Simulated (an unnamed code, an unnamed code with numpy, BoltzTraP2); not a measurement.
# Calculated records

```
! title: What limits the mobility in BAs
! method: DFT LDA, scalar-relativistic, plane waves, PAW
! program: the unnamed code and the unnamed code with numpy post-processing
! settings of one run: cutoff 420 eV, 10×10×10 k-mesh, fixed occupations
! cost: 3 runs, 17 s in all on 4 threads of Arm Neoverse V1, shared host (the runs of this entry)
! notes: The program’s warnings: field response mesh resolution. Two models stand side by side: the polaron model dresses the carrier and counts polar modes alone, while the relaxation-time model keeps the bare mass and adds acoustic and impurity scattering, so their mobilities need not agree. Hellwarth’s formula also reads low where kT is well under the phonon energy, by about 3kT/2ħω. These are closed-form models on parabolic, isotropic bands, good for trends. They leave out intervalley, optical deformation and piezoelectric scattering, so where polar coupling is weak the mobilities can be several times too high, for holes up to ten times. [rest of the remark cut]
! electron polaron: α = 0.00695, binding 0.591 meV, Hellwarth mobility (polar modes) 32600 cm²/Vs at 300 K
! hole polaron: α = 0.00721, binding 0.613 meV, Hellwarth mobility (polar modes) 33100 cm²/Vs at 300 K
! electron mobility, model, 300 K, 1e17 cm⁻³: 1790 cm²/Vs
! hole mobility, model, 300 K, 1e17 cm⁻³: 2140 cm²/Vs
! electron hydrogenic level: 41 meV, effective-mass donor or acceptor, conductivity mass and static constant
! electron bohr radius: 17.8 Å
! hole hydrogenic level: 39 meV, effective-mass donor or acceptor, conductivity mass and static constant
! hole bohr radius: 18.7 Å
! Fröhlich estimate of the gap shift: -1.2 meV, zero-point, weak-coupling estimate
! Wannier exciton binding: 20.3, 20 meV, with eps_inf and with eps_static
CELL_PARAMETERS angstrom
0.00000 2.38850 2.38850
2.38850 0.00000 2.38850
2.38850 2.38850 0.00000
ATOMIC_POSITIONS crystal
B 0.00000 0.00000 0.00000
As 0.75000 0.75000 0.75000
```

[Launcher and loader lines and one remark on files are left out of these logs.]

[Logs are printed without paths, hosts, clocks, repeated set-up lines and the standing remarks that a program may print on its own settings, such as how far it seeks lower states.]

[Hosts, paths, dates, database ids (printed as entryN), source tags and the programs' standing remarks are cut or masked in the printed files.]
